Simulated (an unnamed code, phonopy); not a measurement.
```
How CaO (Lime, Fm-3m) expands on warming
1.0
     0.00000    2.39745    2.39745
     2.39745    0.00000    2.39745
     2.39745    2.39745    0.00000
Ca O
1 1
Direct
  0.00000 0.00000 0.00000
  0.50000 0.50000 0.50000
# method: DFT r2SCAN, scalar-relativistic, plane waves, PAW
# program: the unnamed code and phonopy 4.10.0
# settings of one run: cutoff 580 eV, 8×8×8 k-mesh, fixed occupations, search for lower states off, highest temperature 1200 K, menu sort level, 4×4×4 q-mesh, PAW set soft 2
# cost: 4 runs, 40 min in all on 4 threads of Arm Neoverse V1, shared host (the runs of this entry)
# notes: The program’s warnings: thermal expansion settings.
# settings of these figures: r2SCAN, 580 eV, k 8×8×8, q 4×4×4
# volume expansion coefficient at 298 K: 36.80 1e-6/K
# C_P at 298 K: 21.43 J/mol-atom/K
# entropy at 298 K: 20.28 J/mol-atom/K
# isothermal bulk modulus at 298 K: 108.9 GPa
# Grüneisen parameter at 298 K: 1.601
# volume at 298 K: 13.98 Å³/atom
# principal linear expansion coefficients at 298 K: 12.27, 12.27, 12.27 1e-6/K
```

[Logs are printed without paths, hosts, clocks, repeated set-up lines and the standing remarks that a program may print on its own settings, such as how far it seeks lower states.]

[Hosts, paths, dates, database ids (printed as entryN), source tags and the programs' standing remarks are cut or masked in the printed files.]

[A step with changed settings may run another functional than the one named; its input shows which.]
